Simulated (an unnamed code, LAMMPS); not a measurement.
**A ladder of settings on Zn2+ triflate in diethyl carbonate and gamma-butyrolactone at 300 K (155 atoms)**

One fixed geometry of Zn2+ triflate in diethyl carbonate and gamma-butyrolactone at 300 K (155 atoms) is solved on a ladder of settings. A setting counts as converged where the r.m.s. difference of forces stays under 1 % of the r.m.s. force.

Program: the unnamed code. Level of theory: Kohn-Sham DFT, PBE+D3(BJ), PAW (set soft_2), plane waves. Results are calculated unless marked as measured.

### Step 1. Set-up

The cell holds 155 atoms: 43 C, 29 O, 74 H, 2 S, 6 F and 1 Zn. Cell: a = 12.110 Å, b = 12.110 Å, c = 12.110 Å, α = 90.0°, β = 90.0°, γ = 90.0°. 5 diethyl carbonate, 4 gamma-butyrolactone, 1 Zn2+, 2 triflate placed at random, at 1.21 g/cm³; overlaps pushed apart, then 10 ps at 550 K with divalent ions of Li, Roberts, Chakravorty and Merz (J. Chem. Theory Comput. 9, 2733 (2013)); MMFF94 bonds, angles, torsions, charges and radii (Halgren, J. Comput. Chem. 17, 490 (1996)) in harmonic and 12-6 forms; charges of ions scaled by 0.8. Snapshot after 30 ps at 300 K and fixed volume.

Before any run, some limits are plain. The network of contacts between molecules at the start is that of the classical potential that made the cell, and needn't be the one that DFT or experiment would give. The density was typed from a rule of thumb and may lie off the real one at this temperature. The Brillouin zone is sampled at Γ only, in a cell whose shortest periodic width is 12 Å.

### Step 2. Making the structure

A classical potential makes the cell, at a small fraction of what the same run would cost in DFT.

This step: classical MD, divalent ions of Li, Roberts, Chakravorty and Merz (J. Chem. Theory Comput. 9, 2733 (2013)); MMFF94 bonds, angles, torsions, charges and radii (Halgren, J. Comput. Chem. 17, 490 (1996)) in harmonic and 12-6 forms; charges of ions scaled by 0.8 (LAMMPS 22 Jul 2025 - Update 4).

File in.lmp:

```
# Zn2+ triflate in diethyl carbonate and gamma-butyrolactone
units real
atom_style full
boundary p p p
bond_style harmonic
angle_style harmonic
dihedral_style opls
improper_style harmonic
special_bonds lj 0 0 0.5 coul 0 0 0.75
read_data data.lmp
neigh_modify delay 0 every 1 check yes one 4000
comm_modify cutoff 12.0
timestep 0.5
thermo_style custom step time temp pe press density
thermo_modify norm yes
# push overlapping molecules apart
pair_style soft 2.6
pair_coeff * * 0.0
variable a equal ramp(1,60)
fix ad all adapt 1 pair soft a * * v_a
velocity all create 550 625889 mom yes dist gaussian
fix lim all nve/limit 0.03
fix lan all langevin 550 550 50 625890 zero yes
thermo 1000
run 3000 post no
unfix ad
pair_style lj/cut/coul/long 9.0
pair_modify mix arithmetic tail yes
pair_coeff 1 1 0.0678 3.3680   # C
pair_coeff 2 2 0.0763 3.0430   # O
pair_coeff 3 3 0.0678 3.4070   # C
pair_coeff 4 4 0.0763 2.9870   # O
pair_coeff 5 5 0.0216 2.5400   # H
pair_coeff 6 6 0.0763 3.0960   # O
# [... 21 lines left out ...]
compute msd all msd com yes
thermo 7500
fix md all nvt temp 300 300 100
run 30000 post no
print "== T300: mean square displacement over the hold $(c_msd[4]:%.2f) A^2"
unfix md
uncompute msd
write_dump all custom T300.dump id type xs ys zs modify sort id
```

Started as:

```sh
$ lmp -in in.lmp -log none -nocite
```

Numbers of over 12 decimals in the logs are rounded to 6 here.

The log of the run:

```text
LAMMPS (22 Jul 2025 - Update 4)
Reading data file ...
  orthogonal box = (0 0 0) to (12.11045 12.11045 12.11045)
  155 atoms
  orthogonal box = (0 0 0) to (12.11045 12.11045 12.11045)
  147 bonds
  257 angles
  270 dihedrals
  9 impropers
WARNING: Bond/angle/dihedral extent > half of periodic box length
   Step          Time           Temp          PotEng         Press         Density
         0   0              550            0.22301369    -3702.1875      1.2140009
      1000   500            487.91462      1.6696031      14975.67       1.2140009
      2000   1000           499.40885      1.8692184      16759.997      1.2140009
      3000   1500           502.17575      1.6211226      24596.563      1.2140009
PPPM initialization ...
WARNING: System is not charge neutral, net charge = -0.00016
  G vector (1/distance) = 0.30607783
  grid = 8 8 8
[... 28 lines left out ...]
WARNING: Bond/angle/dihedral extent > half of periodic box length
   Step          Time           Temp          PotEng         Press         Density
[... 4 lines left out ...]
WARNING: Bond/angle/dihedral extent > half of periodic box length
WARNING: Bond/angle/dihedral extent > half of periodic box length
   Step          Time           Temp          PotEng         Press         Density
[... 2 lines left out ...]
     30000   29000          284.07065     -2.289751      -1371.8005      1.2140009
     37500   36500          303.48082     -2.435821       4025.5411      1.2140009
     45000   44000          322.42854     -2.3318589      1763.4416      1.2140009
     47000   46000          315.22441     -2.4437223     -5136.1541      1.2140009
WARNING: Bond/angle/dihedral extent > half of periodic box length
== T300: mean square displacement over the hold 6.21 A^2
```

The input also reads data.lmp (atoms, bonds and types; not printed here).

### Step 3. Plane-wave single point

The first run fixes the reference, at a cutoff of 420 eV.

File input.yaml:

```yaml
crystal:
  lattice:
    - [12.11045, 0.0, 0.0]
    - [0.0, 12.11045, 0.0]
    - [0.0, 0.0, 12.11045]
  atoms:
    - { symbol: C, position: [0.99319, 0.32656, 0.01205] }
    - { symbol: C, position: [0.10629, 0.30088, 0.97067] }
    - { symbol: O, position: [0.12628, 0.18132, 0.96972] }
    - { symbol: C, position: [0.13762, 0.13509, 0.07317] }
    - { symbol: O, position: [0.12355, 0.18416, 0.15774] }
    - { symbol: O, position: [0.15397, 0.02739, 0.06341] }
    - { symbol: C, position: [0.15125, 0.96528, 0.16027] }
    - { symbol: C, position: [0.03102, 0.95869, 0.19162] }
    - { symbol: H, position: [0.96878, 0.30171, 0.09653] }
    - { symbol: H, position: [0.9307, 0.28784, 0.96435] }
    - { symbol: H, position: [0.9757, 0.4131, 0.99521] }
    - { symbol: H, position: [0.11705, 0.33658, 0.88731] }
    - { symbol: H, position: [0.16689, 0.33911, 0.02831] }
    - { symbol: H, position: [0.18427, 0.8861, 0.13736] }
    - { symbol: H, position: [0.19997, 0.00872, 0.2252] }
    - { symbol: H, position: [0.03042, 0.92016, 0.27216] }
    - { symbol: H, position: [0.98394, 0.90955, 0.13099] }
    - { symbol: H, position: [0.99025, 0.04206, 0.20433] }
    - { symbol: C, position: [0.69582, 0.76281, 0.06892] }
    - { symbol: C, position: [0.69308, 0.72086, 0.95058] }
    - { symbol: O, position: [0.78906, 0.67254, 0.91678] }
    - { symbol: C, position: [0.7905, 0.61813, 0.81641] }
    - { symbol: O, position: [0.70834, 0.60874, 0.75666] }
    - { symbol: O, position: [0.89691, 0.58674, 0.79755] }
    - { symbol: C, position: [0.90339, 0.53835, 0.68979] }
    - { symbol: C, position: [0.01723, 0.48681, 0.69253] }
    - { symbol: H, position: [0.6266, 0.82291, 0.08021] }
    - { symbol: H, position: [0.77702, 0.80428, 0.08816] }
    - { symbol: H, position: [0.68359, 0.70041, 0.12397] }
    - { symbol: H, position: [0.62632, 0.66108, 0.9365] }
    - { symbol: H, position: [0.6762, 0.79204, 0.89349] }
    - { symbol: H, position: [0.83845, 0.47866, 0.67328] }
    [... 117 atom lines left out ...]
    - { symbol: O, position: [0.32772, 0.83441, 0.51154] }
    - { symbol: C, position: [0.14969, 0.76613, 0.41048] }
    - { symbol: F, position: [0.19395, 0.76917, 0.30539] }
    - { symbol: F, position: [0.09485, 0.86731, 0.43639] }
    - { symbol: F, position: [0.0743, 0.68629, 0.40376] }
    - { symbol: Zn, position: [0.48402, 0.13027, 0.63228] }
kpoints:
  mp_grid: { grid: [1, 1, 1] }
hamiltonian:
  xc: pbe
  dispersion: d3bj
scf:
  occupations: { method: fixed }
output:
  forces: true
  stress: true
  populations: true
  dos:
    method: { smearing: { sigma: 0.15 } }
    de: 0.1
    projected: { site_lists: { C: [C], F: [F], H: [H], O: [O], S: [S] } }
  eigenvalues: true
  write_density: true
  write_potential: true
  volumetric_format: npy
```

Started as:

```sh
$ dft run input.yaml --threads 8 --pin off --max-ram 15872MiB --backend cpu --events-out ev --progress --plain --runs-dir out
```

The log of the run:

```text
Engine: dft, x86_64-unknown-linux-gnu
Pseudopotentials: kind: paw
Pseudopotential: C, paw, valence charge 4, recommended cutoff 420 eV (normal), C.paw
Pseudopotential: O, paw, valence charge 6, recommended cutoff 420 eV (normal), O.paw
Pseudopotential: H, paw, valence charge 1, recommended cutoff 420 eV (normal), H.paw
Pseudopotential: S, paw, valence charge 6, recommended cutoff 420 eV (normal), S.paw
Pseudopotential: F, paw, valence charge 7, recommended cutoff 420 eV (normal), F.paw
Pseudopotential: Zn, paw, valence charge 12, recommended cutoff 420 eV (normal), Zn.paw
[... 5 lines on functional and potentials left out ...]
Crystal: 155 atoms, lattice volume = 1776.155 Å³
Basis set: ecut = 420 eV, 34697 PW (Γ), exchange–correlation on 162×162×162 points (8 copies of the dense FFT grid, shifted against one another)
Bands: 398, of which v1, the nominal top of the filled ones, is band 243 counted from 1 (242 counted from 0)
Symmetry: 1 space group operations
Space group: P1 (ITA 1), of the structure as read, at distance tolerance 1.2e-4 Å
k-points: 1
[... 13 lines on functional and potentials left out ...]
Initial density: superposition of atomic densities (neutral atoms: chi_scale 0, normalization atom), corrected by the library's trained network
Initial wavefunctions: pseudopotential atomic-orbital guess
Functional: x = pbe(κ = 0.804, μ = 0.219515), c = pbe(β = 0.066725)
SCF iter   1: F=—  HF=-38388.419682 eV  |F-HF|=—  |Δ(HF+E_count)|=         —  Δρ=5.21e-3  dr2=6.40e-1  ethr=1.77e-3  ⟨swp⟩=4.0  Hψ=1468  notcnv=0  defer=152
preconditioner: auto → Resta (q_TF=auto, 2.198 Å⁻¹)  ε∞=2.4  [insulator: Δε(μ)=3.644 eV  Ē_g=15.987 eV  n_scr=304 (ndim 8)  ℏωp=19.0 eV  f_vac=0.299  ε∞_Penn≈2.4]
SCF iter   2: F=—  HF=-38388.278237 eV  |F-HF|=—  |Δ(HF+E_count)|=   1.41e-1  Δρ=2.65e-3  dr2=1.47e-1  ethr=1.32e-4  ⟨swp⟩=2.0  Hψ=677  notcnv=0  defer=153
SCF iter   3: F=—  HF=-38388.267264 eV  |F-HF|=—  |Δ(HF+E_count)|=   1.10e-2  Δρ=1.66e-3  dr2=6.00e-2  ethr=3.03e-5  ⟨swp⟩=2.0  Hψ=478  notcnv=0  defer=153
SCF iter   4: F=—  HF=-38388.255585 eV  |F-HF|=—  |Δ(HF+E_count)|=   1.17e-2  Δρ=5.29e-4  dr2=7.37e-3  ethr=1.23e-5  ⟨swp⟩=2.0  Hψ=688  notcnv=0  defer=153
SCF iter   5: F=—  HF=-38388.254050 eV  |F-HF|=—  |Δ(HF+E_count)|=   1.54e-3  Δρ=2.95e-4  dr2=1.61e-3  ethr=1.52e-6  ⟨swp⟩=2.0  Hψ=477  notcnv=0  defer=153
SCF iter   6: F=—  HF=-38388.253701 eV  |F-HF|=—  |Δ(HF+E_count)|=   3.48e-4  Δρ=1.12e-4  dr2=2.22e-4  ethr=3.32e-7  ⟨swp⟩=2.0  Hψ=491  notcnv=0  defer=152
SCF iter   7: F=—  HF=-38388.253686 eV  |F-HF|=—  |Δ(HF+E_count)|=   1.48e-5  Δρ=3.79e-5  dr2=2.28e-5  ethr=4.57e-8  ⟨swp⟩=2.0  Hψ=483  notcnv=0  defer=151
SCF iter   8: F=—  HF=-38388.256617 eV  |F-HF|=—  |Δ(HF+E_count)|=   2.93e-3  Δρ=1.95e-5  dr2=5.71e-6  ethr=4.69e-9  ⟨swp⟩=2.0  Hψ=490  notcnv=0  defer=150
SCF iter   9: F=—  HF=-38388.256617 eV  |F-HF|=—  |Δ(HF+E_count)|=   2.28e-7  Δρ=5.35e-6  dr2=5.13e-7  ethr=1.18e-9  ⟨swp⟩=2.0  Hψ=484  notcnv=0  defer=150
SCF iter  10: F=—  HF=-38388.256617 eV  |F-HF|=—  |Δ(HF+E_count)|=   7.53e-8  Δρ=2.81e-6  dr2=1.28e-7  ethr=2.06e-11  ⟨swp⟩=21.0  Hψ=3948  notcnv=0
SCF iter  11: F=-38388.256617 eV  HF=-38388.256617 eV  |F-HF|=6.45e-9  |Δ(HF+E_count)|=   6.72e-9  Δρ=1.02e-6  dr2=1.80e-8  ethr=2.06e-11  ⟨swp⟩=8.0  Hψ=2018  notcnv=0
SCF 1 converged in 11 iterations: F = -38388.256617 eV  dr2 = 1.80e-8
  greatest PAW one-centre occupation: 0.993 electrons in one spin orbital (limit 2), on the Zn atom at site 154 (counted from 0), in its partial waves of l = 2
WARN: The input density's exchange-correlation potential varies sharply where the density is thin. Do not read a vacuum level from v_tot or v_xc, or from such a field of the output density. On a cell that repeats whose density bears no net charge and no dipole along the vacuum's axis use v_es (v_loc + v_h of the components); [...]
SCF converged after 11 iterations
Free energy (F): -38388.256617 eV
Harris-Foulkes:  -38388.256617 eV  (|F-HF|=6.45e-9)
Internal energy: -38388.256617 eV  (E = F + TS)
E sigma→0 (E₀):  -38388.256617 eV
Fermi energy:    -0.508013 eV
--- Per-component energies (eV) ---
  E_band       = -4222.002720
  E_kinetic    = 11635.024931
  E_local      = -48353.117493  (includes V_loc(G=0)·N_el)
  E_nonlocal   = 3802.561887
  E_hartree    = 18928.795880
  E_xc         = -5663.815839
  E_vxc        = -6962.841598  (∫ρ·V_xc dr)
  E_paw        = -13141.968622  (= ΣΔE_a)
  E_vpaw       = -2201.208847  (= ΣTr[D̂ρ^β])
  E_aug_tail   = -0.018198  (compensation charges beyond the density's cutoff)
  E_ewald      = -5588.218283
  E_disp       = -7.500882  (pairwise vdW)
  E_smearing   = -0.000000  (= −TS)
  E_closure    = -0.000000  (closes the sum)
  Σ components = -38388.256617   (vs F -38388.256617, Δ=0.00e0)
--- Forces (eV/Å), atoms counted from 1 ---
  atom   1  C     -1.05568645     0.37506650     0.22659883
  atom   2  C      0.51045102    -0.05554764     1.38810379
  atom   3  O      0.51024750    -0.22738413    -0.11058456
  atom   4  C     -0.84877984     0.29906042    -1.59120463
  atom   5  O      0.14651293     0.79029686     1.23986670
  atom   6  O      1.08880480     0.81634356    -2.64593119
  atom   7  C     -0.75485811     0.83553080     1.29228300
  atom   8  C     -0.65956799     0.28657508     0.68784102
  atom   9  H      0.80974936     0.41351954    -0.10224744
  atom  10  H     -0.71491279    -0.93776038    -1.11874032
  atom  11  H      0.14978462     0.44138363     0.44512158
  atom  12  H      0.21500734    -0.67703193     0.15800919
  atom  13  H     -0.14672496    -0.17808531    -0.53007420
  atom  14  H      0.32947501    -0.51456561     0.11639002
[...]
atom 154  F     -0.63353530    -0.15315773     0.57097727
  atom 155  Zn     1.06505206     1.34884973     0.98512026
  max |Σ_I F_I| component: 3.50e-5 eV/Å
--- Stress (GPa, compression-positive) ---
        1.669409      -0.345334      -0.394306
       -0.345333       3.015657      -0.358034
       -0.394307      -0.358034       0.337166
  P = ⅓ Tr σ = 1.6741 GPa (16.741 kbar)
--- Band table (eV) ---
  k-point 0: bands = ["-28.1896", "-27.6221", "-26.1821", "-26.0460", [... 382 levels ...], "10.6813", "10.6917", "10.7701", "10.7885", "10.8345", "10.8719", "10.9037", "10.9225", "10.9646", "10.9814", "11.0371", "11.0562"]
--- Löwdin populations: 155 sites ---
  site symbol       q [e]
     0      C      4.4792
     1      C      4.0352
     2      O      6.3140
[...]
154     Zn     10.3774
  spilling = 0.013628 (of n_electrons = 486.000000)
```

Run time: 8.9 s. Hardware: 8 threads of AMD EPYC 9R45 (Zen 5), shared host; peak memory 2.4 GiB; 55 s of CPU time.

Reading the cycles: dr2 is the Hartree energy of the density residual (eV), the measure of convergence; HF is the Harris–Foulkes estimate of the energy, which meets the free energy F at convergence.

The program notes that the exchange-correlation potential is rough where the density is thin.

The run gave:

```yaml
free_energy: -38388.2566 eV
free_energy_per_atom: -247.6662 eV/atom
scf_cycles: 11
pressure: 1.674 GPa
r_m_s_force_component: 0.9798 eV/Å
longest_force: 4.838 eV/Å
fermi_energy: -0.508 eV
spacing_of_highest_filled_and_lowest_empty_level: 3.189 eV
spilling_of_the_projection: 0.01363
```

The r.m.s. force component of 0.98 eV/Å and the pressure of 1.7 GPa set the scale for the differences below.

### Step 4. Cutoff 300 eV

The basis is cut, and this run measures the price in accuracy. It goes from 420 to 300 eV.

input.yaml: that of step 3 with these lines changed.

```diff
@@ -23,4 +23,3 @@
   eigenvalues: true
-  write_density: true
-  write_potential: true
-  volumetric_format: npy
+basis:
+  ecutwfc: "300 eV"
```

The log of the run:

```text
Warning: basis.ecutwfc = 300 eV is below the records' recommended 420 eV, and the density's cutoff is lower with it unless basis.ecutrho_ratio is high enough to keep the records' density cutoff: compare with a run at a higher cutoff
[...]
Crystal: 155 atoms, lattice volume = 1776.155 Å³
Basis set: ecut = 300 eV, 20863 PW (Γ), exchange–correlation on 144×144×144 points (8 copies of the dense FFT grid, shifted against one another)
Bands: 398, of which v1, the nominal top of the filled ones, is band 243 counted from 1 (242 counted from 0)
Symmetry: 1 space group operations
[...]
k-points: 1
[...]
SCF iter   1: F=—  HF=-38362.321693 eV  |F-HF|=—  |Δ(HF+E_count)|=         —  Δρ=1.42e-2  dr2=1.24e0  ethr=1.77e-3  ⟨swp⟩=4.0  Hψ=1468  notcnv=0  defer=152
[...]
SCF iter  11: F=-38362.210811 eV  HF=-38362.210811 eV  |F-HF|=1.64e-9  |Δ(HF+E_count)|=   4.63e-9  Δρ=9.36e-7  dr2=1.71e-8  ethr=2.06e-11  ⟨swp⟩=19.0  Hψ=2849  notcnv=0
SCF 1 converged in 11 iterations: F = -38362.210811 eV  dr2 = 1.71e-8
[...]
SCF converged after 11 iterations
Free energy (F): -38362.210811 eV
[...]
Internal energy: -38362.210811 eV  (E = F + TS)
E sigma→0 (E₀):  -38362.210811 eV
Fermi energy:    -0.507450 eV
[...]
--- Forces (eV/Å), atoms counted from 1 ---
  atom   1  C     -1.05154021     0.35806607     0.22299522
  atom   2  C      0.49084546    -0.02211676     1.40226473
  atom   3  O      0.50330207    -0.27941329    -0.44608946
  atom   4  C     -0.83928122     0.44056425    -1.39440580
  atom   5  O      0.11947306     0.88945862     1.42166825
  atom   6  O      1.15851274     0.62219758    -2.95236864
  atom   7  C     -0.78173975     0.72828092     1.45345641
  atom   8  C     -0.64758128     0.26274517     0.68661861
  atom   9  H      0.77937028     0.38037107     0.00430800
  atom  10  H     -0.78590163    -0.97664817    -1.16567130
  atom  11  H      0.12893905     0.55130250     0.42106649
  atom  12  H      0.23182516    -0.62824737     0.03532238
  atom  13  H     -0.05377856    -0.11918180    -0.44172233
  atom  14  H      0.37190288    -0.61262328     0.08009843
[...]
atom 154  F     -0.78255328    -0.37313964     0.51663959
  atom 155  Zn     1.20281448     1.56658123     0.99367399
  max |Σ_I F_I| component: 7.96e-5 eV/Å
--- Stress (GPa, compression-positive) ---
        2.571466      -0.368321      -0.482994
       -0.368320       3.971336      -0.380614
       -0.482995      -0.380614       1.201517
  P = ⅓ Tr σ = 2.5814 GPa (25.814 kbar)
--- Band table (eV) ---
[...]
--- Löwdin populations: 155 sites ---
  site symbol       q [e]
     0      C      4.4816
     1      C      4.0336
     2      O      6.3206
[...]
154     Zn     10.3752
  spilling = 0.013464 (of n_electrons = 486.000000)
```

Elapsed: 5.3 s, on 8 threads; peak memory 1.7 GiB; 32 s of CPU time.

The program notes that the cutoff lies under the one recommended for these potentials.

Forces differ from the reference by 108 meV/Å r.m.s., 11 % of their size, far over a tolerance of 1 %; the energy by +168 meV/atom, the pressure by +0.91 GPa and the gap by +0.018 eV. The setting is coarser than the default on purpose.

(Part 1 of 3 ends here.)

[Logs are printed without paths, hosts, clocks, repeated set-up lines and the standing remarks that a program may print on its own settings, such as how far it seeks lower states.]

[Hosts, paths, dates, database ids (printed as entryN), source tags and the programs' standing remarks are cut or masked in the printed files.]

[The MMFF94 radii named for the starting cell were scaled by 0.96; in molecules described by MMFF94, hydrogen bound to N, O or S took a small fixed 12-6 site in their place.]
